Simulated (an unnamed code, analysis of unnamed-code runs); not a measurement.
**A hop of O in Li5SbO5 (C2/m), charge +2**

How high is the barrier when O changes place in Li5SbO5 (C2/m)? The case: V_O hop (2.8 Å), charge +2, in a cell of 88 host atoms with 1 O taken out.

Main program and level: unnamed code; plane-wave PAW DFT, PBEsol; nudged elastic band between two relaxed defect structures at fixed charge in a uniform background.

### 1. Set-up

The cell holds 87 atoms: 40 Li, 8 Sb and 39 O. Cell: a = 10.478 Å, b = 10.478 Å, c = 11.601 Å, α = 107.4°, β = 107.4°, γ = 45.2°. It derives from Li5SbO5 (space group C2/m). Nearest the centre at fractional (0.497, 0.497, 0.377): O72 at 1.39 Å, Sb82 at 1.41 Å, Li67 at 1.49 Å, O62 at 2.46 Å, O40 at 2.46 Å, Li24 at 2.69 Å, Li46 at 2.69 Å, Li44 at 2.76 Å. The cell carries charge +2.

The cell's shortest repeat is 8.1 Å.

### 2. Relaxation of the start point, charge +2

The ends come first: from an unrelaxed start the top is counted from too high an energy, and the barrier comes out too low. Small random displacements break the symmetry of the ideal sites, so that the defect can distort if it gains by it. The charge of +2 is set by the electron count, and a uniform background keeps the cell neutral.

Input file qp2.start/input.yaml:

```yaml
crystal:
  lattice:
    - [9.67252122, -4.02857645, -0.00426987]
    - [9.67252122, 4.02857645, -0.00426987]
    - [-3.76185088, 0.0, 10.97365054]
  atoms:
    - { symbol: Li, position: [0.14416166, 0.14416166, 0.3285463] }
    - { symbol: Li, position: [0.0, 0.0, 0.25] }
    - { symbol: Li, position: [0.34427385, 0.34427385, 0.43001393] }
    - { symbol: Li, position: [0.15572615, 0.15572615, 0.06998607] }
    - { symbol: Li, position: [0.35583834, 0.35583834, 0.1714537] }
    - { symbol: Sb, position: [0.0, 0.0, 0.0] }
    - { symbol: O, position: [0.07251339, 0.07251339, 0.41288108] }
    - { symbol: O, position: [0.25, 0.25, 0.0] }
    - { symbol: O, position: [0.07895528, 0.07895528, 0.15926925] }
    - { symbol: O, position: [0.42748661, 0.42748661, 0.08711892] }
    - { symbol: Li, position: [0.14416166, 0.14416166, 0.8285463] }
    - { symbol: Li, position: [0.0, 0.0, 0.75] }
    - { symbol: Li, position: [0.34427385, 0.34427385, 0.93001393] }
    - { symbol: Li, position: [0.15572615, 0.15572615, 0.56998607] }
    - { symbol: Li, position: [0.35583834, 0.35583834, 0.6714537] }
    - { symbol: Sb, position: [0.0, 0.0, 0.5] }
    - { symbol: O, position: [0.07251339, 0.07251339, 0.91288108] }
    - { symbol: O, position: [0.25, 0.25, 0.5] }
    - { symbol: O, position: [0.42104472, 0.42104472, 0.84073075] }
    - { symbol: O, position: [0.07895528, 0.07895528, 0.65926925] }
    - { symbol: O, position: [0.42748661, 0.42748661, 0.58711892] }
    - { symbol: Li, position: [0.14416166, 0.64416166, 0.3285463] }
    - { symbol: Li, position: [0.0, 0.5, 0.25] }
    - { symbol: Li, position: [0.34427385, 0.84427385, 0.43001393] }
    - { symbol: Li, position: [0.15572615, 0.65572615, 0.06998607] }
    - { symbol: Li, position: [0.35583834, 0.85583834, 0.1714537] }
    - { symbol: Sb, position: [0.0, 0.5, 0.0] }
    - { symbol: O, position: [0.07251339, 0.57251339, 0.41288108] }
    - { symbol: O, position: [0.25, 0.75, 0.0] }
    - { symbol: O, position: [0.42104472, 0.92104472, 0.34073075] }
    - { symbol: O, position: [0.07895528, 0.57895528, 0.15926925] }
    - { symbol: O, position: [0.42748661, 0.92748661, 0.08711892] }
    - { symbol: Li, position: [0.14416166, 0.64416166, 0.8285463] }
    - { symbol: Li, position: [0.0, 0.5, 0.75] }
    - { symbol: Li, position: [0.34427385, 0.84427385, 0.93001393] }
    - { symbol: Li, position: [0.15572615, 0.65572615, 0.56998607] }
    - { symbol: Li, position: [0.35583834, 0.85583834, 0.6714537] }
    - { symbol: Sb, position: [0.0, 0.5, 0.5] }
    - { symbol: O, position: [0.07251339, 0.57251339, 0.91288108] }
    - { symbol: O, position: [0.25, 0.75, 0.5] }
    - { symbol: O, position: [0.42104472, 0.92104472, 0.84073075] }
    - { symbol: O, position: [0.07895528, 0.57895528, 0.65926925] }
    - { symbol: O, position: [0.42748661, 0.92748661, 0.58711892] }
    - { symbol: Li, position: [0.64416166, 0.14416166, 0.3285463] }
    - { symbol: Li, position: [0.5, 0.0, 0.25] }
    - { symbol: Li, position: [0.84427385, 0.34427385, 0.43001393] }
    - { symbol: Li, position: [0.65572615, 0.15572615, 0.06998607] }
    - { symbol: Li, position: [0.85583834, 0.35583834, 0.1714537] }
    - { symbol: Sb, position: [0.5, 0.0, 0.0] }
    - { symbol: O, position: [0.57251339, 0.07251339, 0.41288108] }
    - { symbol: O, position: [0.75, 0.25, 0.0] }
    - { symbol: O, position: [0.92104472, 0.42104472, 0.34073075] }
    - { symbol: O, position: [0.57895528, 0.07895528, 0.15926925] }
    - { symbol: O, position: [0.92748661, 0.42748661, 0.08711892] }
    - { symbol: Li, position: [0.64416166, 0.14416166, 0.8285463] }
    - { symbol: Li, position: [0.5, 0.0, 0.75] }
    - { symbol: Li, position: [0.84427385, 0.34427385, 0.93001393] }
    - { symbol: Li, position: [0.65572615, 0.15572615, 0.56998607] }
    - { symbol: Li, position: [0.85583834, 0.35583834, 0.6714537] }
    - { symbol: Sb, position: [0.5, 0.0, 0.5] }
    - { symbol: O, position: [0.57251339, 0.07251339, 0.91288108] }
    - { symbol: O, position: [0.75, 0.25, 0.5] }
    - { symbol: O, position: [0.92104472, 0.42104472, 0.84073075] }
    - { symbol: O, position: [0.57895528, 0.07895528, 0.65926925] }
    - { symbol: O, position: [0.92748661, 0.42748661, 0.58711892] }
    - { symbol: Li, position: [0.64416166, 0.64416166, 0.3285463] }
    - { symbol: Li, position: [0.5, 0.5, 0.25] }
    - { symbol: Li, position: [0.84427385, 0.84427385, 0.43001393] }
    - { symbol: Li, position: [0.65572615, 0.65572615, 0.06998607] }
    - { symbol: Li, position: [0.85583834, 0.85583834, 0.1714537] }
    - { symbol: Sb, position: [0.5, 0.5, 0.0] }
    - { symbol: O, position: [0.57251339, 0.57251339, 0.41288108] }
    - { symbol: O, position: [0.75, 0.75, 0.0] }
    - { symbol: O, position: [0.92104472, 0.92104472, 0.34073075] }
    - { symbol: O, position: [0.57895528, 0.57895528, 0.15926925] }
    - { symbol: O, position: [0.92748661, 0.92748661, 0.08711892] }
    - { symbol: Li, position: [0.64416166, 0.64416166, 0.8285463] }
    - { symbol: Li, position: [0.5, 0.5, 0.75] }
    - { symbol: Li, position: [0.84427385, 0.84427385, 0.93001393] }
    - { symbol: Li, position: [0.65572615, 0.65572615, 0.56998607] }
    - { symbol: Li, position: [0.85583834, 0.85583834, 0.6714537] }
    - { symbol: Sb, position: [0.5, 0.5, 0.5] }
    - { symbol: O, position: [0.57251339, 0.57251339, 0.91288108] }
    - { symbol: O, position: [0.75, 0.75, 0.5] }
    - { symbol: O, position: [0.92104472, 0.92104472, 0.84073075] }
    - { symbol: O, position: [0.57895528, 0.57895528, 0.65926925] }
    - { symbol: O, position: [0.92748661, 0.92748661, 0.58711892] }
total_charge: 2
basis:
  ecutwfc: 420
  xc_grid: 2
hamiltonian:
  xc: pbesol
kpoints:
  mp_grid: { grid: [1, 1, 1], shift: [0.25, 0.25, 0.25] }
scf:
  occupations: { method: fixed }
  max_iter: 100
output:
  forces: true
relax:
  f_tol: 0.02
  max_steps: 70
  random_displacement: { amplitude: 0.03, seed: 6878 }
```

On the command line:

```console
$ dft run input.yaml --threads 32 --pin off --max-ram 84787MiB --backend cuda --events-out ev --progress --plain --runs-dir out --max-vram 78GiB
```

Numbers of over 12 decimals in the logs are rounded to 6 here.

Output:

```text
[... repeated set-up lines and file paths are left out, and long positions are rounded to six places ...]
The last accepted step is kept in <dir> (removed where the run ends without a failure and the disk answers)
Engine: dft, aarch64-unknown-linux-gnu
Pseudopotentials: kind: paw
Pseudopotential: Li, paw, valence charge 3, recommended cutoff 420 eV (normal), Li.paw
Pseudopotential: Sb, paw, valence charge 15, recommended cutoff 420 eV (normal), Sb.paw
Pseudopotential: O, paw, valence charge 6, recommended cutoff 420 eV (normal), O.paw
Functional definition: PBEsol
  exchange = pbesol_x
  correlation = pbesol_c
[...]
Crystal: 87 atoms, lattice volume = 855.080 Å³
Basis set: ecut = 420 eV, 16739 PW (Γ), exchange–correlation on 144×144×160 points (8 copies of the dense FFT grid, shifted against one another)
Bands: 323, of which v1, the nominal top of the filled ones, is band 236 counted from 1 (235 counted from 0)
Symmetry: 1 space group operations
k-points: 1
Non-local potential: Li, projectors of the file, l = 0: 3, l = 1: 2, l = 2: 1
Non-local potential: Sb, projectors of the file, l = 0: 2, l = 1: 2, l = 2: 2, l = 3: 2
Non-local potential: O, projectors of the file, l = 0: 2, l = 1: 2, l = 2: 1
PAW form: soft (Blöchl's): semilocal exchange-correlation on the pseudo side does not see the compensation charge
PAW frozen core: Sb, regenerated for the run's functional, and the local potential with it (the file was generated under x = pbe(κ = 0.804, μ = 0.219515), c = pbe(β = 0.066725))
PAW frozen core: O, regenerated for the run's functional, and the local potential with it (the file was generated under x = pbe(κ = 0.804, μ = 0.219515), c = pbe(β = 0.066725))
PAW one-centre angular grid: Li, 110 points (default); XC on 64 Gauss nodes
PAW one-centre angular grid: Sb, 590 points (default); XC on 64 Gauss nodes
PAW one-centre angular grid: O, 110 points (default); XC on 64 Gauss nodes
Initial density: superposition of atomic densities (neutral atoms scaled as one to the charged cell's electrons: chi_scale 0, normalization atom), corrected by the library's trained network
Initial wavefunctions: pseudopotential atomic-orbital guess
[...]
Functional: x = pbesol(κ = 0.804, μ = 0.123457), c = pbesol(β = 0.046)
SCF iter   1: F=—  HF=-81334.652738 eV  |F-HF|=—  |Δ(HF+E_count)|=         —  Δρ=1.38e-2  dr2=5.09e0  ethr=1.77e-3  ⟨swp⟩=4.0  Hψ=1017  notcnv=0  defer=85
preconditioner: auto → Resta (q_TF=auto, 2.471 Å⁻¹)  ε∞=3.2  [insulator: Δε(μ)=1.439 eV  Ē_g=15.137 eV  n_scr=210 (ndim 8)  ℏωp=22.4 eV  f_vac=0.085  ε∞_Penn≈3.2]
SCF iter   2: F=—  HF=-81333.326559 eV  |F-HF|=—  |Δ(HF+E_count)|=    1.33e0  Δρ=6.88e-3  dr2=8.67e-1  ethr=1.08e-3  ⟨swp⟩=3.0  Hψ=534  notcnv=0  defer=83
SCF iter   3: F=—  HF=-81333.212710 eV  |F-HF|=—  |Δ(HF+E_count)|=   1.14e-1  Δρ=2.41e-2  dr2=1.18e1  ethr=1.84e-4  ⟨swp⟩=3.0  Hψ=442  notcnv=0  defer=69  recentre
automatic band count: iteration 3 solves 307 bands in place of 323: the levels show a gap, and the empty bands left out lie too high to hold charge; the band table lists the bands solved (type scf.n_extra_bands for more)
[...]
automatic band count: iteration 4 solves 323 bands in place of 307: the levels no longer show a gap clear of their residuals, so the SCF keeps every band
[...]
SCF 1 converged in 20 iterations: F = -81333.101734 eV  dr2 = 3.64e-7
  greatest PAW one-centre occupation: 1.000 electrons in one spin orbital (limit 2), on the Li atom at site 46 (counted from 0), in its partial waves of l = 0
relax step   1: F+E_penalty+E_count = -81333.10173394 eV  Δ(F+E_penalty+E_count) = +0.000e0 eV  max|allowed force component| = 4.394e0 eV/Å  Δτ_max = 0.0000 Å  (20 SCF iters, dr2 threshold 1.00e-5 eV, accepted)
[... the SCF cycles and remarks between the steps are left out from here to the last step ...]
relax step   2: F+E_penalty+E_count = -81335.22455827 eV  Δ(F+E_penalty+E_count) = -2.123e0 eV  max|allowed force component| = 1.483e0 eV/Å  Δτ_max = 0.1972 Å  (7 SCF iters, dr2 threshold 1.00e-4 eV, accepted)
relax step   3: F+E_penalty+E_count = -81335.93371307 eV  Δ(F+E_penalty+E_count) = -7.092e-1 eV  max|allowed force component| = 2.510e0 eV/Å  Δτ_max = 0.1952 Å  (7 SCF iters, dr2 threshold 1.00e-4 eV, accepted)
relax step   4: F+E_penalty+E_count = -81336.15045449 eV  Δ(F+E_penalty+E_count) = -2.167e-1 eV  max|allowed force component| = 1.824e-1 eV/Å  Δτ_max = 0.0846 Å  (6 SCF iters, dr2 threshold 1.00e-4 eV, accepted)
relax step   5: F+E_penalty+E_count = -81336.16459464 eV  Δ(F+E_penalty+E_count) = -1.414e-2 eV  max|allowed force component| = 2.862e-1 eV/Å  Δτ_max = 0.2000 Å  (9 SCF iters, dr2 threshold 2.08e-6 eV, accepted)
relax step   6: F+E_penalty+E_count = -81336.23142249 eV  Δ(F+E_penalty+E_count) = -6.683e-2 eV  max|allowed force component| = 6.021e-2 eV/Å  Δτ_max = 0.1376 Å  (8 SCF iters, dr2 threshold 5.12e-6 eV, accepted)
relax step   7: F+E_penalty+E_count = -81336.23656606 eV  Δ(F+E_penalty+E_count) = -5.144e-3 eV  max|allowed force component| = 4.072e-2 eV/Å  Δτ_max = 0.0428 Å  (8 SCF iters, accepted)
[...]
relax step   8: F+E_penalty+E_count = -81336.23774472 eV  Δ(F+E_penalty+E_count) = -1.179e-3 eV  max|allowed force component| = 7.113e-3 eV/Å  Δτ_max = 0.0115 Å  (7 SCF iters, accepted)
[...]
- { symbol: O, position: [0.092961, 0.570580, 0.163384] }
    - { symbol: O, position: [0.425058, 0.933608, 0.088514] }
    - { symbol: Li, position: [0.142645, 0.648046, 0.830479] }
    - { symbol: Li, position: [-0.003196, 0.507155, 0.752618] }
    - { symbol: Li, position: [0.345375, 0.846220, 0.931933] }
    - { symbol: Li, position: [0.150526, 0.654641, 0.567945] }
    - { symbol: Li, position: [0.357254, 0.868205, 0.682320] }
    - { symbol: Sb, position: [-0.002094, 0.498089, 0.500724] }
    - { symbol: O, position: [0.070909, 0.577877, 0.915410] }
    - { symbol: O, position: [0.247507, 0.724605, 0.473739] }
    - { symbol: O, position: [0.426208, 0.920443, 0.843489] }
    - { symbol: O, position: [0.068647, 0.586631, 0.658939] }
    - { symbol: O, position: [0.431162, 0.918817, 0.586426] }
    - { symbol: Li, position: [0.663865, 0.114121, 0.327498] }
    - { symbol: Li, position: [0.489115, 0.008303, 0.250574] }
    - { symbol: Li, position: [0.845179, 0.340010, 0.424150] }
    - { symbol: Li, position: [0.659394, 0.157683, 0.071890] }
    - { symbol: Li, position: [0.858644, 0.354446, 0.169790] }
    - { symbol: Sb, position: [0.502508, 0.001753, 0.002631] }
    - { symbol: O, position: [0.559993, 0.081967, 0.412930] }
    - { symbol: O, position: [0.750013, 0.251547, 0.000238] }
    - { symbol: O, position: [0.928167, 0.410739, 0.341781] }
    - { symbol: O, position: [0.570714, 0.092832, 0.163393] }
    - { symbol: O, position: [0.933714, 0.424932, 0.088445] }
    - { symbol: Li, position: [0.648660, 0.142939, 0.831055] }
    - { symbol: Li, position: [0.507367, -0.003158, 0.752679] }
    - { symbol: Li, position: [0.846178, 0.345109, 0.931768] }
    - { symbol: Li, position: [0.654815, 0.150453, 0.567942] }
    - { symbol: Li, position: [0.868301, 0.356983, 0.682261] }
    - { symbol: Sb, position: [0.498193, -0.002155, 0.500737] }
    - { symbol: O, position: [0.578017, 0.070819, 0.915391] }
    - { symbol: O, position: [0.724892, 0.247378, 0.474100] }
    - { symbol: O, position: [0.920499, 0.426041, 0.843449] }
    - { symbol: O, position: [0.586798, 0.068638, 0.658995] }
    - { symbol: O, position: [0.918861, 0.431041, 0.586404] }
    - { symbol: Li, position: [0.650404, 0.650350, 0.328007] }
    - { symbol: Li, position: [0.513403, 0.512882, 0.239930] }
    - { symbol: Li, position: [0.838960, 0.838836, 0.430517] }
    - { symbol: Li, position: [0.658390, 0.658190, 0.073114] }
    - { symbol: Li, position: [0.854231, 0.854114, 0.165079] }
    - { symbol: Sb, position: [0.501678, 0.501588, 0.000730] }
    - { symbol: O, position: [0.565373, 0.565174, 0.407099] }
    - { symbol: O, position: [0.754183, 0.754052, 0.014356] }
    - { symbol: O, position: [0.916316, 0.916284, 0.338951] }
    - { symbol: O, position: [0.583729, 0.582173, 0.159771] }
    - { symbol: O, position: [0.928263, 0.928500, 0.087309] }
    - { symbol: Li, position: [0.646667, 0.646671, 0.835858] }
    - { symbol: Li, position: [0.496963, 0.497495, 0.758337] }
    - { symbol: Li, position: [0.847046, 0.846798, 0.930975] }
    - { symbol: Li, position: [0.658704, 0.658674, 0.571667] }
    - { symbol: Li, position: [0.858070, 0.857958, 0.677151] }
    - { symbol: Sb, position: [0.507054, 0.506953, 0.516429] }
    - { symbol: O, position: [0.573289, 0.573736, 0.913396] }
    - { symbol: O, position: [0.744991, 0.744912, 0.482664] }
    - { symbol: O, position: [0.923548, 0.921976, 0.840615] }
    - { symbol: O, position: [0.583369, 0.583603, 0.667535] }
    - { symbol: O, position: [0.926410, 0.926038, 0.584640] }
```

Run time: 7.5 s. Hardware: 1 × NVIDIA GB200 with 32 threads of Arm Neoverse V2, shared host; peak memory 1.4 GiB; 25 s of CPU time.

Step by step:

```csv
step,energy less that of the first step (eV),largest force component (eV/Å)
1,0.0000,4.3942
5,-3.0629,0.2862
8,-3.1360,0.0071
```

The atoms that moved most (Å, from the sites as typed, ahead of the random displacement, the mean shift of all atoms taken out):

```csv
atom,dx,dy,dz,length
O40,-0.169,-0.092,-0.291,0.349
O62,-0.169,0.091,-0.287,0.345
Li67,0.294,-0.002,-0.113,0.315
Li3,-0.252,0.000,0.188,0.314
Li5,-0.075,0.000,-0.304,0.313
Li22,-0.094,0.201,-0.014,0.222
Li44,-0.094,-0.200,-0.014,0.222
O18,-0.010,0.000,0.198,0.198
```

Neighbours of O72 at the end:

```csv
atom,distance (Å)
Li67,1.873
Sb82,1.951
Li46,2.095
Li24,2.095
Li66,2.129
Li80,2.161
O40,2.723
O62,2.724
```

This step gave:

* free energy: -81336.2377 eV
* r.m.s. move of the farther half of the atoms: 0.06384 Å
* largest move from the ideal geometry of this structure, a common shift of the far atoms taken out: 0.3666 Å

The relaxation gained 3.136 eV and ended with a largest force component of 0.0071 eV/Å.

(Continued in part 2 of 3.)

[Logs are printed without paths, hosts, clocks, repeated set-up lines and the standing remarks that a program may print on its own settings, such as how far it seeks lower states.]

[Hosts, paths, dates, database ids (printed as entryN), source tags and the programs' standing remarks are cut or masked in the printed files.]
